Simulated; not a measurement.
# Ge_Al (0) in a 72-atom cell of AlN (P6_3mc)

One charge state (0) of a substitutional impurity in AlN (P6_3mc), run in a cell of 72 host atoms with 1 Al taken out and 1 Ge put in.

Program: an electronic-structure code. Level of theory: plane-wave PAW DFT, r2SCAN and HSE06; relaxation and single points of a defect supercell. Results are calculated unless marked as measured.

## 1. Starting point

The cell holds 72 atoms: 35 Al, 36 N and 1 Ge. Its edges and angles: a = 9.320 Å, b = 9.320 Å, c = 9.956 Å, α = 90.0°, β = 90.0°, γ = 120.0°. It derives from AlN (space group P6_3mc). Nearest the centre at fractional (0.444, 0.556, 0.500): Ge34 at 0.00 Å, N11 at 1.89 Å, N43 at 1.89 Å, N35 at 1.89 Å, N40 at 1.90 Å, Al9 at 3.07 Å, Al13 at 3.07 Å, Al41 at 3.07 Å.

Structure file:

```xyz
72
Lattice="9.3196 0.0000 0.0000 -4.6598 8.0710 0.0000 0.0000 0.0000 9.9565" Properties=species:S:1:pos:R:3 pbc="T T T"
Al    1.5533    0.8968    2.4852
Al    0.0000    1.7936    4.9743
N     1.5533    0.8968    4.3848
N     0.0000    1.7936    1.8957
Al    1.5533    0.8968    7.4634
Al    0.0000    1.7936    9.9525
N     1.5533    0.8968    9.3631
N     0.0000    1.7936    6.8739
Al    0.0000    3.5871    2.4852
Al   -1.5533    4.4839    4.9743
N     0.0000    3.5871    4.3848
N    -1.5533    4.4839    1.8957
Al    0.0000    3.5871    7.4634
Al   -1.5533    4.4839    9.9525
N     0.0000    3.5871    9.3631
N    -1.5533    4.4839    6.8739
Al   -1.5533    6.2774    2.4852
Al   -3.1065    7.1742    4.9743
N    -1.5533    6.2774    4.3848
N    -3.1065    7.1742    1.8957
Al   -1.5533    6.2774    7.4634
Al   -3.1065    7.1742    9.9525
N    -1.5533    6.2774    9.3631
N    -3.1065    7.1742    6.8739
Al    4.6598    0.8968    2.4852
Al    3.1065    1.7936    4.9743
N     4.6598    0.8968    4.3848
N     3.1065    1.7936    1.8957
Al    4.6598    0.8968    7.4634
Al    3.1065    1.7936    9.9525
N     4.6598    0.8968    9.3631
N     3.1065    1.7936    6.8739
Al    3.1065    3.5871    2.4852
Ge    1.5533    4.4839    4.9743
N     3.1065    3.5871    4.3848
N     1.5533    4.4839    1.8957
Al    3.1065    3.5871    7.4634
Al    1.5533    4.4839    9.9525
N     3.1065    3.5871    9.3631
N     1.5533    4.4839    6.8739
Al    1.5533    6.2774    2.4852
Al    0.0000    7.1742    4.9743
N     1.5533    6.2774    4.3848
N     0.0000    7.1742    1.8957
Al    1.5533    6.2774    7.4634
Al    0.0000    7.1742    9.9525
N     1.5533    6.2774    9.3631
N     0.0000    7.1742    6.8739
Al    7.7663    0.8968    2.4852
Al    6.2130    1.7936    4.9743
N     7.7663    0.8968    4.3848
N     6.2130    1.7936    1.8957
Al    7.7663    0.8968    7.4634
Al    6.2130    1.7936    9.9525
N     7.7663    0.8968    9.3631
N     6.2130    1.7936    6.8739
Al    6.2130    3.5871    2.4852
Al    4.6598    4.4839    4.9743
N     6.2130    3.5871    4.3848
N     4.6598    4.4839    1.8957
Al    6.2130    3.5871    7.4634
Al    4.6598    4.4839    9.9525
N     6.2130    3.5871    9.3631
N     4.6598    4.4839    6.8739
Al    4.6598    6.2774    2.4852
Al    3.1065    7.1742    4.9743
N     4.6598    6.2774    4.3848
N     3.1065    7.1742    1.8957
Al    4.6598    6.2774    7.4634
Al    3.1065    7.1742    9.9525
N     4.6598    6.2774    9.3631
N     3.1065    7.1742    6.8739
```

The host's dielectric constants go in as inputs: (4.49, 4.49, 4.72) for the electrons alone, (8.15, 8.15, 9.65) with the ions, computed on the host (DFPT, PBEsol, on the r2SCAN cell), and a cell off the functional's own equilibrium shifts the ionic part.

The cell's shortest repeat is 9.3 Å.

The total moment is held at 1 μB.

## 2. Geometry, r2SCAN

Each atom starts 0.05 Å or so off its site in a random direction: a symmetric start keeps its symmetry, and would miss off-centre moves and Jahn–Teller distortions. Forces are taken at one point at (¼, ¼, ¼). The electron count is odd, so at least one spin is unpaired; this run locks the moment at 1 μB.

q0_M1.relax/input.yaml reads:

```yaml
crystal:
  lattice:
    - [3.10652185, 3.0e-08, 0.0]
    - [-1.55326095, 2.69032682, 0.0]
    - [0.0, 0.0, 4.97823886]
  atoms:
    - { symbol: Al, position: [0.666667, 0.333333, 0.499203] }
    - { symbol: Al, position: [0.333333, 0.666667, 0.999203] }
    - { symbol: "N", position: [0.666667, 0.333333, 0.880797] }
    - { symbol: "N", position: [0.333333, 0.666667, 0.380797] }
  supercell: [3, 3, 2]
  defects: [{ substitution: { at: 33, symbol: Ge } }]
basis:
  ecutwfc: 500
  xc_grid: 2
hamiltonian:
  xc: r2scan
  pseudopotentials: { kind: paw, paw: { folder: soft_1 } }
kpoints:
  mp_grid: { grid: [1, 1, 1], shift: [0.25, 0.25, 0.25] }
magnetization:
  spin_polarized: true
  initial_magnetization: 1
  spin_locking: { lock_magnetization: hard }
scf:
  occupations: { method: fixed }
  max_iter: 60
output:
  forces: true
  charged_corrections:
    epsilon: [4.49, 4.49, 4.72]
    static_epsilon: [8.15, 8.15, 9.65]
    defect_position: [0.444444, 0.555556, 0.499602]
relax:
  f_tol: 0.02
  max_steps: 60
  random_displacement: { amplitude: 0.05, seed: 6134 }
checkpoint:
  write: "../q0_M1.relax.run"
  compress: false
  write_wavefunctions: true
  write_every: 100000
```

The run is started by

```
$ dft run input.yaml --threads 8 --pin off --max-ram 18841MiB --backend cpu --events-out ev --progress --plain --runs-dir out
```

Numbers of over 12 decimals in the logs are rounded to 6 here.

The log of the run:

```text
[... repeated set-up lines and file paths are left out, and long positions are rounded to six places ...]
Warning: This run holds its total moment fixed (magnetization.spin_locking.lock_magnetization: hard) and mixes its density by anderson or broyden (scf.mixing.algorithm, typed or taken by auto). [...]
Engine: dft, aarch64-unknown-linux-gnu
Pseudopotentials: kind: paw
Pseudopotential: Al, paw, valence charge 3, recommended cutoff 500 eV (meta_gga), soft_1/Al.paw
Pseudopotential: N, paw, valence charge 5, recommended cutoff 500 eV (meta_gga), soft_1/N.paw
Pseudopotential: Ge, paw, valence charge 14, recommended cutoff 500 eV (meta_gga), soft_1/Ge.paw
Functional definition: r2SCAN
  parameter k0 = 0.174
  parameter k1 = 0.065
  parameter a1 = 4.9479
  exchange = r2scan_x(k0 = k0, k1 = k1, a1 = a1)
  correlation = r2scan_c
Crystal: 72 atoms, lattice volume = 748.907 Å³
Basis set: ecut = 500 eV, 18913 PW (Γ), exchange–correlation on 144×144×150 points (8 copies of the dense FFT grid, shifted against one another)
Bands: 222, of which v1, the nominal top of the filled ones, is band 150 counted from 1 (149 counted from 0)
Symmetry: 1 space group operations
k-points: 1
Non-local potential: Al, projectors of the file, l = 0: 2, l = 1: 2, l = 2: 1
Non-local potential: N, projectors of the file, l = 0: 2, l = 1: 2, l = 2: 1
Non-local potential: Ge, projectors of the file, l = 0: 2, l = 1: 2, l = 2: 3, l = 3: 1
PAW form: soft (Blöchl's): semilocal exchange-correlation on the pseudo side does not see the compensation charge
PAW frozen core: Al, regenerated for the run's functional (the file was generated under x = pbe(κ = 0.804, μ = 0.219515), c = pbe(β = 0.066725))
PAW frozen core: N, regenerated for the run's functional (the file was generated under x = pbe(κ = 0.804, μ = 0.219515), c = pbe(β = 0.066725))
PAW frozen core: Ge, regenerated for the run's functional (the file was generated under x = pbe(κ = 0.804, μ = 0.219515), c = pbe(β = 0.066725))
PAW one-centre angular grid: Al, 302 points (default); XC on 160 Gauss nodes
PAW one-centre angular grid: N, 302 points (default); XC on 160 Gauss nodes
PAW one-centre angular grid: Ge, 590 points (default); XC on 160 Gauss nodes
Initial density: superposition of atomic densities (chi_scale 0.1, normalization cell, long waves kept (reshape's long-wave potential 0.04 eV rms))
Starting moments: Σ|m| = 1 μB on 72 of 72 sites
Initial wavefunctions: pseudopotential atomic-orbital guess
Functional: x = r2scan, c = r2scan; τ floored in thin density (d = 2e-4 eV/Å³)
SCF iter   1: F=—  HF=-37218.323298 eV  |F-HF|=—  |Δ(HF+E_count)|=         —  Δρ=6.79e-2 (↑6.77e-2 ↓6.79e-2)  dr2=1.69e2  dr2_τ=4.88e0  dr2_m=6.99e-3  M=1.000 μB ∫|m|=1.008 μB  β_m=1.20  ethr=3.10e-3  ⟨swp⟩=4.0  Hψ=1506  notcnv=0  defer=136
preconditioner: auto → Resta (q_TF=auto, 2.341 Å⁻¹)  ε∞=3.3  [insulator: Δε(μ)=0.582 eV  Ē_g=15.263 eV  n_scr=162 (ndim 8)  ℏωp=23.1 eV  f_vac=0.000  ε∞_Penn≈3.3]
spin=Collinear: Resta preconditioning applied to the charge; magnetization (m = ρ↑ − ρ↓) channel mixes plain (no charge-response kernel on spin).
SCF iter   2: F=—  HF=-37184.517870 eV  |F-HF|=—  |Δ(HF+E_count)|=    3.38e1  Δρ=3.50e-2 (↑3.50e-2 ↓3.50e-2)  dr2=4.49e1  dr2_τ=3.79e-1  dr2_m=1.04e-2  M=1.000 μB ∫|m|=1.093 μB  β_m=1.20  ethr=3.10e-3  ⟨swp⟩=3.0  Hψ=769  notcnv=0  defer=138  κ⁻¹=1.0e0(r=1)
SCF iter   3: F=—  HF=-37180.197206 eV  |F-HF|=—  |Δ(HF+E_count)|=    4.32e0  Δρ=1.77e-2 (↑1.77e-2 ↓1.76e-2)  dr2=5.78e0  dr2_τ=5.96e-2  dr2_m=1.68e-3  M=1.000 μB ∫|m|=1.193 μB  β_m=1.20  ethr=3.10e-3  ⟨swp⟩=2.0  Hψ=761  notcnv=0  defer=138  κ⁻¹=5.9e-2(r=2)
SCF iter   4: F=—  HF=-37180.808658 eV  |F-HF|=—  |Δ(HF+E_count)|=   6.11e-1  Δρ=1.17e-2 (↑1.17e-2 ↓1.17e-2)  dr2=2.11e0  dr2_τ=2.99e-2  dr2_m=4.00e-4  M=1.000 μB ∫|m|=1.175 μB  β_m=1.20  ethr=1.93e-3  ⟨swp⟩=2.0  Hψ=390  notcnv=0  defer=140  κ⁻¹=6.2e-3(r=3)
SCF iter   5: F=—  HF=-37180.997162 eV  |F-HF|=—  |Δ(HF+E_count)|=   1.89e-1  Δρ=1.47e-3 (↑1.47e-3 ↓1.44e-3)  dr2=4.59e-2  dr2_τ=9.80e-4  dr2_m=6.27e-4  M=1.000 μB ∫|m|=1.145 μB  β_m=1.20  ethr=7.04e-4  ⟨swp⟩=2.0  Hψ=323  notcnv=0  defer=137  κ⁻¹=9.4e-5(r=4)
SCF iter   6: F=—  HF=-37180.998620 eV  |F-HF|=—  |Δ(HF+E_count)|=   1.46e-3  Δρ=7.76e-4 (↑7.76e-4 ↓7.59e-4)  dr2=1.12e-2  dr2_τ=1.97e-4  dr2_m=2.86e-4  M=1.000 μB ∫|m|=1.147 μB  β_m=1.20  ethr=1.53e-5  ⟨swp⟩=3.5  Hψ=694  notcnv=0  defer=141  κ⁻¹=5.0e-5(r=5)
SCF iter   7: F=—  HF=-37181.001485 eV  |F-HF|=—  |Δ(HF+E_count)|=   2.87e-3  Δρ=5.19e-4 (↑5.19e-4 ↓5.00e-4)  dr2=4.14e-3  dr2_τ=6.74e-5  dr2_m=5.35e-5  M=1.000 μB ∫|m|=1.149 μB  β_m=1.20  ethr=3.75e-6  ⟨swp⟩=2.5  Hψ=682  notcnv=0  defer=141  κ⁻¹=1.8e-5(r=6)
SCF iter   8: F=—  HF=-37181.001567 eV  |F-HF|=—  |Δ(HF+E_count)|=   8.12e-5  Δρ=2.92e-4 (↑2.89e-4 ↓2.92e-4)  dr2=1.35e-3  dr2_τ=1.99e-5  dr2_m=1.53e-5  M=1.000 μB ∫|m|=1.149 μB  β_m=1.20  ethr=1.38e-6  ⟨swp⟩=3.0  Hψ=618  notcnv=0  defer=141  κ⁻¹=6.6e-6(r=7)
SCF iter   9: F=—  HF=-37181.001954 eV  |F-HF|=—  |Δ(HF+E_count)|=   3.88e-4  Δρ=8.13e-5 (↑7.33e-5 ↓8.13e-5)  dr2=1.48e-4  dr2_τ=2.88e-6  dr2_m=2.88e-6  M=1.000 μB ∫|m|=1.150 μB  β_m=1.20  ethr=4.51e-7  ⟨swp⟩=2.0  Hψ=533  notcnv=0  defer=141  κ⁻¹=1.0e-6(r=8)
SCF iter  10: F=—  HF=-37181.001976 eV  |F-HF|=—  |Δ(HF+E_count)|=   2.20e-5  Δρ=3.50e-5 (↑3.50e-5 ↓3.39e-5)  dr2=2.43e-5  dr2_τ=3.83e-7  dr2_m=1.80e-7  M=1.000 μB ∫|m|=1.149 μB  β_m=1.20  ethr=4.96e-8  ⟨swp⟩=2.0  Hψ=666  notcnv=0  defer=141  κ⁻¹=5.1e-7(r=8)
SCF iter  11: F=—  HF=-37181.001966 eV  |F-HF|=—  |Δ(HF+E_count)|=   9.79e-6  Δρ=2.00e-5 (↑1.99e-5 ↓2.00e-5)  dr2=6.77e-6  dr2_τ=1.88e-7  dr2_m=1.20e-7  M=1.000 μB ∫|m|=1.149 μB  β_m=1.20  ethr=3.34e-9  ⟨swp⟩=3.5  Hψ=1051  notcnv=0  κ⁻¹=1.7e-6(r=8)
SCF iter  12: F=-37181.001963 eV  HF=-37181.001963 eV  |F-HF|=4.74e-7  |Δ(HF+E_count)|=   3.36e-6  Δρ=9.55e-6 (↑9.55e-6 ↓9.02e-6)  dr2=1.23e-6  dr2_τ=3.44e-8  dr2_m=2.89e-8  M=1.000 μB ∫|m|=1.149 μB  ethr=2.26e-9  ⟨swp⟩=3.5  Hψ=1046  notcnv=0
SCF 1 converged in 12 iterations: F = -37181.001963 eV  dr2 = 1.23e-6
  greatest PAW one-centre occupation: 0.998 electrons in one spin orbital (limit 2), on the Ge atom at site 33 (counted from 0), in its partial waves of l = 2
relax step   1: F+E_penalty+E_count = -37181.00196254 eV  Δ(F+E_penalty+E_count) = +0.000e0 eV  max|allowed force component| = 2.206e0 eV/Å  Δτ_max = 0.0000 Å  (12 SCF iters, dr2 threshold 1.00e-5 eV, accepted)
[... the SCF cycles and remarks between the steps are left out from here to the last step ...]
[...]
relax step   7: F+E_penalty+E_count = -37183.54756330 eV  Δ(F+E_penalty+E_count) = +3.091e-3 eV  max|allowed force component| = 2.714e-1 eV/Å  Δτ_max = 0.0213 Å  (8 SCF iters, dr2 threshold 6.30e-7 eV, rejected (line search))
relax step   8: F+E_penalty+E_count = -37183.55157964 eV  Δ(F+E_penalty+E_count) = -9.252e-4 eV  max|allowed force component| = 2.462e-2 eV/Å  Δτ_max = 0.0105 Å  (9 SCF iters, accepted)
relax step   9: F+E_penalty+E_count = -37183.55161833 eV  Δ(F+E_penalty+E_count) = -3.869e-5 eV  max|allowed force component| = 3.290e-2 eV/Å  Δτ_max = 0.0081 Å  (8 SCF iters, accepted)
SCF iter   1: F=—  HF=-37183.552374 eV  |F-HF|=—  |Δ(HF+E_count)|=         —  Δρ=8.16e-5 (↑8.04e-5 ↓8.16e-5)  dr2=1.96e-4  dr2_τ=2.07e-4  dr2_m=3.31e-6  M=1.000 μB ∫|m|=1.184 μB  β_m=1.20  ethr=6.69e-7  ⟨swp⟩=4.0  Hψ=855  notcnv=0  defer=141
SCF iter   2: F=—  HF=-37183.552344 eV  |F-HF|=—  |Δ(HF+E_count)|=   3.01e-5  Δρ=5.99e-5 (↑5.99e-5 ↓5.98e-5)  dr2=1.13e-4  dr2_τ=2.70e-7  dr2_m=5.12e-8  M=1.000 μB ∫|m|=1.184 μB  β_m=1.20  ethr=6.54e-8  ⟨swp⟩=2.5  Hψ=714  notcnv=0  defer=128  κ⁻¹=1.0e0(r=1)
SCF iter   3: F=—  HF=-37183.552335 eV  |F-HF|=—  |Δ(HF+E_count)|=   8.36e-6  Δρ=2.67e-5 (↑2.66e-5 ↓2.67e-5)  dr2=2.02e-5  dr2_τ=1.26e-7  dr2_m=6.34e-8  M=1.000 μB ∫|m|=1.184 μB  β_m=1.20  ethr=3.78e-8  ⟨swp⟩=2.5  Hψ=564  notcnv=0  defer=128  κ⁻¹=1.7e-1(r=2)
SCF iter   4: F=—  HF=-37183.551804 eV  |F-HF|=—  |Δ(HF+E_count)|=   5.32e-4  Δρ=1.06e-5 (↑1.02e-5 ↓1.06e-5)  dr2=1.60e-6  dr2_τ=1.61e-8  dr2_m=1.34e-8  M=1.000 μB ∫|m|=1.184 μB  β_m=1.20  ethr=6.76e-9  ⟨swp⟩=2.0  Hψ=551  notcnv=0  defer=128  κ⁻¹=2.3e-3(r=3)
SCF iter   5: F=—  HF=-37183.551804 eV  |F-HF|=—  |Δ(HF+E_count)|=   3.15e-7  Δρ=5.54e-6 (↑5.54e-6 ↓5.25e-6)  dr2=4.10e-7  dr2_τ=4.53e-9  dr2_m=8.13e-9  M=1.000 μB ∫|m|=1.184 μB  β_m=1.20  ethr=5.34e-10  ⟨swp⟩=2.5  Hψ=570  notcnv=0  defer=128  κ⁻¹=1.1e-3(r=4)
SCF iter   6: F=—  HF=-37183.551804 eV  |F-HF|=—  |Δ(HF+E_count)|=   1.27e-7  Δρ=1.84e-6 (↑1.78e-6 ↓1.84e-6)  dr2=5.17e-8  dr2_τ=7.45e-10  dr2_m=1.68e-9  M=1.000 μB ∫|m|=1.184 μB  β_m=1.20  ethr=3.34e-11  ⟨swp⟩=2.0  Hψ=1174  notcnv=0  κ⁻¹=2.0e-4(r=5)
SCF iter   7: F=-37183.551804 eV  HF=-37183.551804 eV  |F-HF|=6.82e-9  |Δ(HF+E_count)|=   2.76e-8  Δρ=6.43e-7 (↑6.28e-7 ↓6.43e-7)  dr2=6.00e-9  dr2_τ=1.03e-10  dr2_m=7.61e-11  M=1.000 μB ∫|m|=1.184 μB  ethr=1.73e-11  ⟨swp⟩=3.0  Hψ=1040  notcnv=0
SCF 10 converged in 7 iterations: F = -37183.551804 eV  dr2 = 6.00e-9
relax step  10: F+E_penalty+E_count = -37183.55180398 eV  Δ(F+E_penalty+E_count) = -1.857e-4 eV  max|allowed force component| = 3.619e-3 eV/Å  Δτ_max = 0.0031 Å  (7 SCF iters, accepted)
NSCF: frozen V_eff on 1 k-points
the band table was solved once a step of the walk had ended and its energy, with any forces and stress, was formed, with the checks that follow a solve (2376 applications of the Hamiltonian). They found nothing against the state; [...]
iter 1 solved again at ethr=2.04e-12 eV; its pass at ethr=3.10e-3 eV (dr2=6.09e-9 eV) is discarded
SCF iter   1: F=—  HF=-37183.551804 eV  |F-HF|=—  |Δ(HF+E_count)|=         —  Δρ=6.43e-7 (↑6.28e-7 ↓6.43e-7)  dr2=6.00e-9  dr2_τ=1.03e-10  dr2_m=7.60e-11  M=1.000 μB ∫|m|=1.184 μB  β_m=1.20  ethr=2.04e-12  ⟨swp⟩=2.5  Hψ=1535  notcnv=0
SCF iter   2: F=-37183.551804 eV  HF=-37183.551804 eV  |F-HF|=4.18e-9  |Δ(HF+E_count)|=   3.77e-9  Δρ=4.69e-7 (↑4.58e-7 ↓4.69e-7)  dr2=3.15e-9  dr2_τ=4.79e-11  dr2_m=5.59e-12  M=1.000 μB ∫|m|=1.184 μB  ethr=2.01e-12  ⟨swp⟩=2.0  Hψ=751  notcnv=0
SCF 11 converged in 2 iterations: F = -37183.551804 eV  dr2 = 3.15e-9
NSCF: frozen V_eff on 1 k-points
the band table was solved once a step of the walk had ended and its energy, with any forces and stress, was formed, with the checks that follow a solve (1585 applications of the Hamiltonian). They found nothing against the state; [...]
SCF converged after 2 iterations
Stability not checked: this state was not tested for a lower state beside it, because the mixer in use, unlike msr1, does not test its closes by its own steps (another_mixer; see scf.mixing.algorithm and scf.lower_state_search)
Magnetization: 1.0000 μB (150.0000 up, 149.0000 down)
Absolute magnetization: 1.1609 μB (∫|ρ↑−ρ↓|, with the PAW one-centre terms)
Spin contamination: 0.0056 ħ² per cell (⟨S²⟩ above its minimum at these occupations)
Per-site moments (μB) at R_I (Å): [(0.000254915, 0.776861), (0.000192923, 0.778958), (0.00764987, 0.777074), [... 69 left out ...]
Free energy (F): -37183.551804 eV
Harris-Foulkes:  -37183.551804 eV  (|F-HF|=4.18e-9)
Internal energy: -37183.551804 eV  (E = F + TS)
E sigma→0 (E₀):  -37183.551804 eV
Fermi energy:    10.875953 (↑ 10.875953, ↓ 6.797456) eV
--- Per-component energies (eV) ---
  E_band       = 280.400017
  E_kinetic    = 5749.834697
  E_local      = -10401.981353  (includes V_loc(G=0)·N_el)
  E_nonlocal   = 1783.359593
  E_hartree    = 4195.508368
  E_xc         = -3497.972809
  E_vxc        = -4281.867121  (∫ρ·V_xc dr)
  E_paw        = -23332.773184  (= ΣΔE_a)
  E_vpaw       = -1188.721492  (= ΣTr[D̂ρ^β])
  E_aug_tail   = 0.000379  (compensation charges beyond the density's cutoff)
  E_vtau       = 228.758816  (kinetic-family band-sum trace: ∫τ·v_τ [+ j·A + Jᵃ·Aᵃ] dr)
  E_ewald      = -11675.273617
  E_core_change = -4.253877  (= ΣΔE_core)
  E_smearing   = -0.000000  (= −TS)
  E_closure    = -0.000000  (closes the sum)
  Σ components = -37183.551804   (vs F -37183.551804, Δ=0.00e0)
--- Forces (eV/Å), atoms counted from 1 ---
  atom   1  Al    -0.00101727    -0.00027659     0.00075676
  atom   2  Al     0.00359034     0.00182307     0.00064532
  [... 6 atoms left out ...]
  atom   9  Al    -0.00015206    -0.00029607     0.00144309
  [... 1 atom left out ...]
  atom  11  N     -0.00052787     0.00181276    -0.00129789
  [... 1 atom left out ...]
  atom  13  Al    -0.00019627    -0.00164885     0.00108569
  [... 20 atoms left out ...]
  atom  34  Ge    -0.00135239    -0.00166422    -0.00024367
  atom  35  N      0.00287308    -0.00105239    -0.00165438
  [... 1 atom left out ...]
  atom  37  Al     0.00215749    -0.00288652     0.00110660
  [... 2 atoms left out ...]
  atom  40  N     -0.00179700     0.00076483    -0.00104492
  atom  41  Al     0.00016979    -0.00122259     0.00098381
  [... 1 atom left out ...]
  atom  43  N     -0.00318841    -0.00107129    -0.00069694
  [... 1 atom left out ...]
  atom  45  Al     0.00131195     0.00128073     0.00202444
  [... 27 atoms left out ...]
  max |Σ_I F_I| component: 5.99e-3 eV/Å
--- Band table (eV) ---
  k-point 0 ↑: bands = ["-16.4500", "-16.4473", "-16.4199", "-16.3594", [... 214 left out ...] "17.8798", "17.9132", "18.0172", "18.1341"]
  k-point 0 ↓: bands = ["-16.4065", "-16.4031", "-16.3018", "-16.2702", [... 214 left out ...] "17.8962", "17.9404", "18.0645", "18.2023"]
--- Relaxed structure (10 steps of the walk, 9 accepted, 0 SCFs on fresh bases) ---
  F+E_penalty+E_count = -37183.55180398 eV   max|allowed force component| = 3.619e-3 eV/Å
  atoms:
    - { symbol: Al, position: [0.223077, 0.111912, 0.249361] }
    - { symbol: Al, position: [0.112462, 0.223575, 0.500106] }
    [... 6 atoms left out ...]
    - { symbol: Al, position: [0.219457, 0.444128, 0.243417] }
    [... 1 atom left out ...]
    - { symbol: N, position: [0.206236, 0.441808, 0.430793] }
    [... 1 atom left out ...]
    - { symbol: Al, position: [0.222000, 0.445701, 0.753629] }
    [... 20 atoms left out ...]
    - { symbol: Ge, position: [0.433212, 0.533154, 0.506223] }
    - { symbol: N, position: [0.568909, 0.442680, 0.431241] }
    [... 1 atom left out ...]
    - { symbol: Al, position: [0.558233, 0.445769, 0.753715] }
    [... 2 atoms left out ...]
    - { symbol: N, position: [0.448809, 0.562421, 0.707623] }
    - { symbol: Al, position: [0.554080, 0.773865, 0.250404] }
    [... 1 atom left out ...]
    - { symbol: N, position: [0.550090, 0.766409, 0.443801] }
    [... 1 atom left out ...]
    - { symbol: Al, position: [0.559531, 0.784640, 0.755225] }
    [... 27 atoms left out ...]
```

The job ended after 2.7 min (8 threads of Arm Neoverse V1, shared host; peak memory 2.8 GiB; 20 min of CPU time).

Relaxation path:

```
step  energy less that of the first step (eV)  largest force component (eV/Å)
   1                                   0.0000                          2.2059
   2                                  -1.6481                          1.7157
   3                                  -2.3608                          1.2945
   4                                  -2.5215                          0.3493
   5                                  -2.5463                          0.1335
   6                                  -2.5487                          0.0657
   7                                  -2.5456                          0.2714
   8                                  -2.5496                          0.0246
   9                                  -2.5497                          0.0329
  10                                  -2.5498                          0.0036
```

Relaxation step 7 was tried and not accepted.

The atoms that moved most (Å, from the sites as typed, ahead of the random displacement, the mean shift of all atoms taken out):

```
atom      dx      dy      dz  length
Ge34  -0.004  -0.183   0.060   0.193
 N11  -0.141  -0.024  -0.102   0.175
 N40   0.005   0.053   0.166   0.174
 N35   0.129  -0.017  -0.097   0.162
 N43  -0.002  -0.094   0.028   0.099
 Al9  -0.028  -0.005  -0.067   0.073
Al45   0.001   0.053   0.050   0.073
Al33   0.027  -0.004  -0.065   0.071
```

The largest force component ends at 0.0036 eV/Å, within the tolerance of 0.02 eV/Å. The energy fell by 2.55 eV, counted from the randomly displaced start.

Neighbours of Ge34 at the end:

```
atom  distance (Å)
 N43         1.983
 N35         1.983
 N11         1.991
 N40         2.019
 Al2         2.939
Al26         2.942
Al13         3.000
Al37         3.007
```

(Continued in part 2 of 3.)

[Logs are printed without paths, hosts, clocks, repeated set-up lines and the standing remarks that a program may print on its own settings, such as how far it seeks lower states.]

[Hosts, paths, dates, database ids (printed as entryN), source tags and the programs' standing remarks are cut or masked in the printed files.]

[A defect's name tells the site on which it was built; relaxed atoms can leave that site.]

[For some hosts the program warned that the k-mesh of the response run may be too coarse for force constants and the static dielectric constant; such warnings are not shown here.]
